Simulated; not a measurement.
# Simulated XPS, UPS and emission spectra of La2In8Rh, part 2 of 2

What would valence photoemission of La2In8Rh look like, and what sets its shape?

DFT, PBEsol, plane-wave PAW, default files, scalar-relativistic (the session's first sound run).

So far. Step 2 (The base run): At the Fermi level the DOS is 4.40 states/eV a cell, and on the broadened curves In 5p holds 45 % of the total there.

## 3. With spin–orbit coupling

This step: DFT, PBEsol, plane-wave PAW, default files, with spin-orbit coupling.

Spin–orbit coupling splits and shifts levels of heavy atoms, so the bands are solved again with spinors.

input.yaml reads:

```yaml
crystal:
  lattice:
    - [4.698, 0.0, 0.0]
    - [0.0, 4.698, 0.0]
    - [0.0, 0.0, 12.344]
  atoms:
    - { symbol: La, position: [0.0, 0.0, 0.69373] }
    - { symbol: La, position: [0.0, 0.0, 0.30627] }
    - { symbol: In, position: [0.5, 0.5, 0.69632] }
    - { symbol: In, position: [0.5, 0.5, 0.30368] }
    - { symbol: In, position: [0.0, 0.5, 0.88212] }
    - { symbol: In, position: [0.5, 0.0, 0.88212] }
    - { symbol: In, position: [0.0, 0.5, 0.11788] }
    - { symbol: In, position: [0.5, 0.0, 0.11788] }
    - { symbol: In, position: [0.0, 0.5, 0.5] }
    - { symbol: In, position: [0.5, 0.0, 0.5] }
    - { symbol: Rh, position: [0.0, 0.0, 0.0] }
kpoints:
  mp_grid: { grid: [8, 8, 4] }
  band_path:
    path:
      - [[0.0, 0.0, 0.0], [0.0, 0.5, 0.0], [0.5, 0.5, 0.0], [0.0, 0.0, 0.0], [0.0, 0.0, 0.5], [0.0, 0.5, 0.5], [0.5, 0.5, 0.5], [0.0, 0.0, 0.5]]
      - [[0.0, 0.5, 0.0], [0.0, 0.5, 0.5]]
      - [[0.5, 0.5, 0.0], [0.5, 0.5, 0.5]]
    npoints: 10
scf:
  occupations: { method: fermi_dirac, width: 0.05 }
  n_extra_bands: 52
hamiltonian:
  xc: pbesol
  pseudopotentials: { kind: paw_fr }
output:
  forces: true
  stress: true
  dos:
    projected: true
    de: 0.05
    e_range: [-30, 12]
    nscf_kmesh: { grid: [12, 12, 6] }
    method: { smearing: { sigma: 0.08, scheme: gaussian } }
  fatbands: true
magnetization:
  noncollinear: true
  spin_orbit: true
```

On the command line:

```sh
$ dft run input.yaml --threads 4 --pin off --max-ram 8192MiB --backend cpu --events-out ev --progress --plain --runs-dir out
```

Run time: 17 min. Hardware: 4 threads of Arm Neoverse V2, shared host; peak memory 6.2 GiB.

The run was cut off at the time limit after its SCF cycle had converged; no result of it is taken.

## 4. With a Hubbard U

This step: DFT, PBEsol+U, plane-wave PAW, default files, scalar-relativistic.

Semilocal functionals spread d and f electrons too much; a Hubbard U localises them.

input.yaml: that of step 3 with these lines changed.

```diff
@@ -27,6 +27,7 @@
   occupations: { method: fermi_dirac, width: 0.05 }
-  n_extra_bands: 52
+  n_extra_bands: 26
 hamiltonian:
   xc: pbesol
-  pseudopotentials: { kind: paw_fr }
+  pseudopotentials: { kind: paw }
+  hubbard: [{ species: Rh, l: d, u_eff: 2 }, { species: La, l: f, u_eff: 6 }]
 output:
@@ -39,6 +40,2 @@
     nscf_kmesh: { grid: [12, 12, 6] }
-    method: { smearing: { sigma: 0.08, scheme: gaussian } }
   fatbands: true
-magnetization:
-  noncollinear: true
-  spin_orbit: true
```

It took 1.8 min on 4 threads; peak memory 3.3 GiB; 7.2 min of CPU time.

This step gave:

```
free energy                                    : -62868.3751 eV
energy at zero smearing                        : -62868.3602 eV
smearing term TS                               : 0.02975 eV
Fermi energy                                   : 11.96 eV
pressure                                       : -0.7036 GPa
share of occupied states in no projected shell : 0.0013 of the occupied states in the window
DOS at the Fermi level                         : 4.095 states/eV/cell
```

Electronic bands along the path, in eV, zero at the Fermi level; # counts the bands kept:

| point | #16 | #17 | #18 | #19 | #20 | #21 | #22 | #23 |
| --- | --- | --- | --- | --- | --- | --- | --- | --- |
| Γ | -1.13 | -0.58 | -0.14 | -0.08 | 0.54 | 0.54 | 0.75 | 1.80 |
| halfway | -0.86 | -0.85 | -0.34 | -0.29 | 0.09 | 0.65 | 0.97 | 1.25 |
| X | -1.27 | -0.90 | -0.43 | 0.17 | 1.02 | 1.16 | 1.19 | 1.20 |
| halfway | -1.50 | -1.42 | -1.41 | -0.84 | -0.77 | -0.25 | 0.43 | 1.11 |
| M | -1.57 | -1.57 | -1.25 | -1.23 | -1.23 | -0.90 | -0.90 | 0.35 |
| halfway | -1.46 | -0.94 | -0.51 | -0.45 | -0.43 | 0.32 | 1.30 | 1.42 |
| Γ | -1.13 | -0.58 | -0.14 | -0.08 | 0.54 | 0.54 | 0.75 | 1.80 |
| halfway | -1.16 | -0.90 | -0.86 | 0.49 | 0.49 | 0.78 | 0.84 | 1.71 |
| Z | -1.23 | -1.20 | -1.20 | 0.45 | 0.45 | 0.89 | 1.56 | 1.65 |
| halfway | -1.00 | -0.93 | -0.10 | 0.16 | 0.22 | 0.34 | 0.89 | 1.21 |
| R | -1.28 | -0.85 | -0.58 | 0.03 | 0.09 | 0.93 | 1.18 | 1.68 |
| halfway | -1.54 | -1.37 | -1.29 | -0.92 | -0.65 | 0.13 | 0.27 | 0.70 |
| A | -1.50 | -1.42 | -1.42 | -1.28 | -0.88 | -0.73 | -0.73 | 0.83 |
| halfway | -1.56 | -1.18 | -1.10 | -0.53 | 0.19 | 0.43 | 1.04 | 1.12 |
| Z | -1.23 | -1.20 | -1.20 | 0.45 | 0.45 | 0.89 | 1.56 | 1.65 |
| jump to X | -1.27 | -0.90 | -0.43 | 0.17 | 1.02 | 1.16 | 1.19 | 1.20 |
| halfway | -1.29 | -0.87 | -0.30 | -0.23 | 0.61 | 0.93 | 1.16 | 1.57 |
| R | -1.28 | -0.85 | -0.58 | 0.03 | 0.09 | 0.93 | 1.18 | 1.68 |
| jump to M | -1.57 | -1.57 | -1.25 | -1.23 | -1.23 | -0.90 | -0.90 | 0.35 |
| halfway | -1.55 | -1.51 | -1.32 | -1.32 | -1.01 | -0.80 | -0.80 | 0.56 |
| A | -1.50 | -1.42 | -1.42 | -1.28 | -0.88 | -0.73 | -0.73 | 0.83 |

Of the projections kept (La s, La d, La f, In s, In p, Rh s, Rh d, not projected), the largest for each band there; the rest of the weight can lie on other orbitals:

| point | #16 | #17 | #18 | #19 | #20 | #21 | #22 | #23 |
| --- | --- | --- | --- | --- | --- | --- | --- | --- |
| Γ | In p 0.86 | In s 0.55 | In p 0.58 | In p 0.39 | In p 0.59 | In p 0.59 | In s 0.42 | La d 0.49 |
| X | In p 0.49 | La d 0.53 | La d 0.50 | In p 0.46 | In p 0.34 | In p 0.86 | In s 0.44 | In p 0.59 |
| M | Rh d 0.52 | Rh d 0.52 | In p 0.83 | In p 0.80 | In p 0.80 | In p 0.50 | In p 0.50 | In p 0.54 |
| Γ | In p 0.86 | In s 0.55 | In p 0.58 | In p 0.39 | In p 0.59 | In p 0.59 | In s 0.42 | La d 0.49 |
| Z | In s 0.84 | In p 0.72 | In p 0.72 | In p 0.60 | In p 0.60 | In s 0.38 | La d 0.36 | In p 0.66 |
| R | La d 0.60 | La d 0.51 | In s 0.48 | In p 0.64 | La d 0.55 | In p 0.63 | In p 0.57 | In p 0.55 |

Simulated valence spectra by photon energy, shown to 13 eV, since a deeper line would dwarf them at some energies; the 100 % can be that line's tail at the edge; this run's widths, added to any smearing of the DOS itself: Gaussian 0.3 eV, Lorentzian 0.1 eV plus 0.08 an eV of depth. Intensity against binding energy, zero at the Fermi level; values in % of the maximum within 13 eV:

| binding energy (eV) | 21.2 eV | 60 eV | 1253.6 eV | 1486.7 eV | 5414.7 eV |
| --- | --- | --- | --- | --- | --- |
| -1.0 | 1.78 | 1.21 | 1.50 | 1.53 | 2.20 |
| -0.5 | 3.31 | 1.43 | 1.93 | 1.97 | 3.02 |
| 0.0 | 25.7 | 3.32 | 6.74 | 7.06 | 14.5 |
| 0.5 | 58.6 | 5.85 | 12.9 | 13.5 | 26.1 |
| 1.0 | 89.3 | 8.85 | 19.4 | 20.2 | 37.2 |
| 1.5 | 96.1 | 13.2 | 25.4 | 26.1 | 44.2 |
| 2.0 | 75.4 | 16.1 | 26.2 | 26.4 | 37.1 |
| 2.5 | 84.6 | 23.2 | 35.0 | 34.9 | 42.6 |
| 3.0 | 66.9 | 19.8 | 30.0 | 30.0 | 40.1 |
| 3.5 | 35.4 | 9.49 | 16.2 | 16.6 | 32.7 |
| 4.0 | 25.3 | 6.40 | 12.4 | 13.0 | 33.5 |
| 4.5 | 26.7 | 6.59 | 13.9 | 14.9 | 43.1 |
| 5.0 | 24.3 | 6.36 | 13.5 | 14.4 | 43.0 |
| 5.5 | 17.6 | 5.43 | 11.0 | 11.8 | 34.9 |
| 6.0 | 16.3 | 5.36 | 10.8 | 11.7 | 35.3 |
| 6.5 | 13.2 | 5.24 | 10.3 | 11.1 | 33.6 |
| 7.0 | 9.00 | 5.25 | 9.31 | 9.97 | 28.9 |
| 7.5 | 5.78 | 5.53 | 8.58 | 9.10 | 23.7 |
| 8.0 | 3.64 | 6.07 | 8.32 | 8.70 | 19.7 |
| 8.5 | 2.20 | 6.89 | 8.43 | 8.69 | 16.2 |
| 9.0 | 1.27 | 8.03 | 8.95 | 9.11 | 13.5 |
| 9.5 | 0.808 | 9.62 | 10.2 | 10.3 | 12.9 |
| 10.0 | 0.593 | 11.9 | 12.3 | 12.4 | 14.3 |
| 10.5 | 0.468 | 15.0 | 15.5 | 15.5 | 17.2 |
| 11.0 | 0.383 | 19.7 | 20.1 | 20.2 | 21.8 |
| 11.5 | - | 26.9 | 27.3 | 27.4 | 28.9 |
| 12.0 | - | 39.0 | 39.3 | 39.4 | 40.8 |
| 12.5 | - | 61.0 | 61.2 | 61.3 | 62.3 |

Maxima picked by a test of local sharpness, so broad peaks and shoulders can be missing; peaks within 0.45 eV of a curve's cut are left out. Valence peaks, by row:

| photon energy (eV) | binding energy (eV) | height (% of the maximum within 13 eV) | main shell | its share (%) |
| --- | --- | --- | --- | --- |
| 21.2 | 4.7 | 27.19 | La 5d | 53.19 |
| 21.2 | 2.4 | 85.97 | Rh 4d | 62.36 |
| 21.2 | 1.3 | 100 | La 5d | 57.78 |
| 60 | 14.35 | 532.2 | In 4d | 99.89 |
| 60 | 2.65 | 23.34 | Rh 4d | 86.92 |
| 1254 | 14.35 | 528.6 | In 4d | 99.27 |
| 1254 | 4.75 | 14.45 | In 5s | 35.77 |
| 1254 | 2.5 | 35.06 | Rh 4d | 77.64 |
| 1254 | 1.65 | 25.97 | Rh 4d | 54.96 |
| 1487 | 14.35 | 528 | In 4d | 99.16 |
| 1487 | 4.75 | 15.46 | In 5s | 38.85 |
| 1487 | 2.5 | 34.9 | Rh 4d | 75.72 |
| 1487 | 1.6 | 26.56 | Rh 4d | 50.45 |
| 5415 | 16.55 | 203.7 | La 5p | 78.08 |
| 5415 | 14.35 | 513.7 | In 4d | 96.7 |
| 5415 | 5.9 | 35.36 | In 5s | 68.77 |
| 5415 | 4.75 | 45.95 | In 5s | 70.8 |
| 5415 | 2.45 | 42.8 | Rh 4d | 48.07 |
| 5415 | 1.45 | 44.39 | In 5p | 41.06 |

Spectra as before, but with a recipe of its own (widths, and in some runs the light), which changes peak heights and what is resolved: Gaussian 0.3 eV, Lorentzian 0.1 eV plus 0.08 times the binding energy, linear light, analyser at 10°, Fermi edge at 20 K; some photon energies differ too.

Side by side:

| quantity | this run | base run | difference |
| --- | --- | --- | --- |
| DOS at the Fermi level (states/eV/cell) | 4.0951 | 4.4022 | -0.307 |

## 5. With r²SCAN

This step: DFT, r2SCAN, plane-wave PAW, default files, scalar-relativistic.

The run is repeated with r²SCAN on the same cell, to see how much the levels hang on the functional.

input.yaml: that of step 4 with these lines changed.

```diff
@@ -29,5 +29,4 @@
 hamiltonian:
-  xc: pbesol
+  xc: r2scan
   pseudopotentials: { kind: paw }
-  hubbard: [{ species: Rh, l: d, u_eff: 2 }, { species: La, l: f, u_eff: 6 }]
 output:
```

Wall time 2.6 min (4 threads); peak memory 2.5 GiB; 10 min of CPU time.

Numbers from this step:

| Quantity | Value |
| --- | --- |
| free energy | -63845.6267 eV |
| energy at zero smearing | -63845.6105 eV |
| smearing term TS | 0.03250 eV |
| Fermi energy | 12.07 eV |
| pressure | 1.233 GPa |
| share of occupied states in no projected shell | 0.0015 of the occupied states in the window |
| DOS at the Fermi level | 4.178 states/eV/cell |

The electronic bands at the labelled points (eV, zero at the Fermi level; # counts the bands kept):

| point | #16 | #17 | #18 | #19 | #20 | #21 | #22 | #23 |
| --- | --- | --- | --- | --- | --- | --- | --- | --- |
| Γ | -1.27 | -0.62 | -0.21 | -0.07 | 0.49 | 0.49 | 0.67 | 1.61 |
| halfway | -0.86 | -0.85 | -0.40 | -0.28 | 0.05 | 0.64 | 0.87 | 1.15 |
| X | -1.26 | -0.88 | -0.40 | 0.10 | 0.92 | 0.93 | 1.07 | 1.23 |
| halfway | -1.58 | -1.48 | -1.45 | -0.79 | -0.78 | -0.21 | 0.49 | 1.22 |
| M | -1.59 | -1.59 | -1.33 | -1.33 | -1.31 | -0.89 | -0.89 | 0.56 |
| halfway | -1.41 | -0.98 | -0.51 | -0.46 | -0.42 | 0.37 | 1.24 | 1.44 |
| Γ | -1.27 | -0.62 | -0.21 | -0.07 | 0.49 | 0.49 | 0.67 | 1.61 |
| halfway | -1.28 | -0.98 | -0.88 | 0.45 | 0.45 | 0.76 | 0.80 | 1.40 |
| Z | -1.30 | -1.30 | -1.24 | 0.41 | 0.41 | 0.82 | 1.32 | 1.32 |
| halfway | -1.05 | -0.97 | -0.07 | 0.15 | 0.24 | 0.31 | 0.80 | 1.07 |
| R | -1.27 | -0.80 | -0.55 | -0.01 | 0.14 | 0.69 | 1.15 | 1.73 |
| halfway | -1.60 | -1.41 | -1.34 | -0.93 | -0.69 | 0.24 | 0.27 | 0.71 |
| A | -1.57 | -1.46 | -1.46 | -1.46 | -0.78 | -0.71 | -0.71 | 1.03 |
| halfway | -1.52 | -1.23 | -1.11 | -0.56 | 0.19 | 0.44 | 1.14 | 1.18 |
| Z | -1.30 | -1.30 | -1.24 | 0.41 | 0.41 | 0.82 | 1.32 | 1.32 |
| jump to X | -1.26 | -0.88 | -0.40 | 0.10 | 0.92 | 0.93 | 1.07 | 1.23 |
| halfway | -1.31 | -0.84 | -0.28 | -0.25 | 0.57 | 0.76 | 1.13 | 1.51 |
| R | -1.27 | -0.80 | -0.55 | -0.01 | 0.14 | 0.69 | 1.15 | 1.73 |
| jump to M | -1.59 | -1.59 | -1.33 | -1.33 | -1.31 | -0.89 | -0.89 | 0.56 |
| halfway | -1.58 | -1.58 | -1.40 | -1.40 | -0.97 | -0.79 | -0.79 | 0.74 |
| A | -1.57 | -1.46 | -1.46 | -1.46 | -0.78 | -0.71 | -0.71 | 1.03 |

Of the projections kept (La s, La d, La f, In s, In p, Rh s, Rh d, not projected), the largest for each band there; the rest of the weight can lie on other orbitals:

| point | #16 | #17 | #18 | #19 | #20 | #21 | #22 | #23 |
| --- | --- | --- | --- | --- | --- | --- | --- | --- |
| Γ | In p 0.82 | In s 0.50 | In p 0.53 | In p 0.33 | In p 0.61 | In p 0.61 | In s 0.31 | La f 0.56 |
| X | In p 0.48 | La d 0.52 | In p 0.52 | In p 0.42 | In p 0.27 | In p 0.73 | In s 0.32 | In p 0.39 |
| M | Rh d 0.47 | Rh d 0.47 | In p 0.79 | In p 0.79 | In p 0.80 | In p 0.43 | In p 0.43 | In p 0.50 |
| Γ | In p 0.82 | In s 0.50 | In p 0.53 | In p 0.33 | In p 0.61 | In p 0.61 | In s 0.31 | La f 0.56 |
| Z | In p 0.74 | In p 0.74 | In s 0.78 | In p 0.54 | In p 0.54 | In s 0.30 | In p 0.52 | In p 0.52 |
| R | La d 0.59 | La d 0.50 | In s 0.43 | In p 0.67 | La d 0.51 | In p 0.53 | In p 0.45 | In p 0.49 |

Side by side:

| quantity | this run | base run | difference |
| --- | --- | --- | --- |
| DOS at the Fermi level (states/eV/cell) | 4.1785 | 4.4022 | -0.224 |

Of the bands kept, 5 cross the Fermi level on this path.

## 6. Other settings: scf.n_extra_bands = 16

This step: DFT, PBEsol, plane-wave PAW, default files, scalar-relativistic; changed: scf.n_extra_bands = 16.

Some settings are changed to see whether the read-outs move.

input.yaml: that of step 5 with these lines changed.

```diff
@@ -19,13 +19,7 @@
   mp_grid: { grid: [8, 8, 4] }
-  band_path:
-    path:
-      - [[0.0, 0.0, 0.0], [0.0, 0.5, 0.0], [0.5, 0.5, 0.0], [0.0, 0.0, 0.0], [0.0, 0.0, 0.5], [0.0, 0.5, 0.5], [0.5, 0.5, 0.5], [0.0, 0.0, 0.5]]
-      - [[0.0, 0.5, 0.0], [0.0, 0.5, 0.5]]
-      - [[0.5, 0.5, 0.0], [0.5, 0.5, 0.5]]
-    npoints: 10
 scf:
   occupations: { method: fermi_dirac, width: 0.05 }
-  n_extra_bands: 26
+  n_extra_bands: 16
 hamiltonian:
-  xc: r2scan
+  xc: pbesol
   pseudopotentials: { kind: paw }
@@ -39,2 +33 @@
     nscf_kmesh: { grid: [12, 12, 6] }
-  fatbands: true
```

Wall time 52 s (4 threads); peak memory 1.7 GiB.

Numbers from this step:

```yaml
free_energy: -62870.1722 eV
energy_at_zero_smearing: -62870.1551 eV
smearing_term_ts: 0.03402 eV
fermi_energy: 11.90 eV
pressure: -0.9465 GPa
share_of_occupied_states_in_no_projected_shell: 0.0014 of the occupied states in the window
dos_at_the_fermi_level: 4.402 states/eV/cell
```

The free energy moves by 0.0 meV an atom against the base run, the DOS at the Fermi level from 4.40 to 4.40 states/eV.

## 7. What came out

* least gap on the mesh and the path: under 0.05 eV or none
* strongest listed peak within 13 eV of the zero, at 1486.7 eV: 2.3 eV binding, mostly Rh 4d
* strongest listed peak within 13 eV of the zero, at 21.2 eV: 2.2 eV binding, mostly Rh 4d
* Rh 4d centre of the filled part: -2.43 eV (8.5 states an atom)
* PBEsol (80 s on 4 threads): no clear gap, highest Al Kα peak within 13 eV at 2.3 eV (Rh 4d)
* +U (1.8 min on 4 threads): no clear gap, highest Al Kα peak within 13 eV at 2.5 eV (Rh 4d)
* r²SCAN (2.6 min on 4 threads): no clear gap, highest Al Kα peak within 13 eV at 2.5 eV (Rh 4d)
* other settings (52 s on 4 threads): no clear gap, highest Al Kα peak within 13 eV at 2.2 eV (Rh 4d)

What this shows: La2In8Rh is without a gap at the base level, and its valence spectrum changes with photon energy as the shells' cross sections do. At 21.2 eV the valence spectrum has its highest listed peaks within 10.8 eV at 1.5 eV (Rh 4d) and 2.2 eV (Rh 4d). At 1486.7 eV the valence spectrum has its highest listed peaks within 13 eV at 1.6 eV (Rh 4d), 2.3 eV (Rh 4d) and 4.7 eV (mixed, In 5s leading), and the deeper In 4d line at 14.2 eV is higher still (without the spin–orbit splitting that a measurement shows). The shell named is the one with most of the intensity, cross sections included, not always the one with most states there. At 21.2 eV the area is led by Rh 4d (56 %), at 5950 eV by In 4d (69 %), a shell that the model's window at 21.2 eV leaves out. These are Kohn–Sham levels; self-energy shifts and satellites are missing. Semilocal functionals underbind filled localised shells, so the In 4d peak should lie deeper in a measurement, and spin–orbit coupling splits d and f lines of heavy atoms. Each run has its own recipe for the spectra (widths, photon energies, in some runs the light), so peak heights and places can differ between runs for that reason too. Spin–orbit coupling is left out, which matters for the heavy atoms here.

[Logs are printed without paths, hosts, clocks, repeated set-up lines and the standing remarks that a program may print on its own settings, such as how far it seeks lower states.]

[Hosts, paths, dates, database ids (printed as entryN), source tags and the programs' standing remarks are cut or masked in the printed files.]

[Maps of the electrostatic potential energy from the program leave out the sawtooth potential of an applied field or a dipole correction, so their vacuum need not be flat; work functions include it.]

[Peak lists hold at most the 14 tallest peaks of each spectrum; further lines can be left out.]
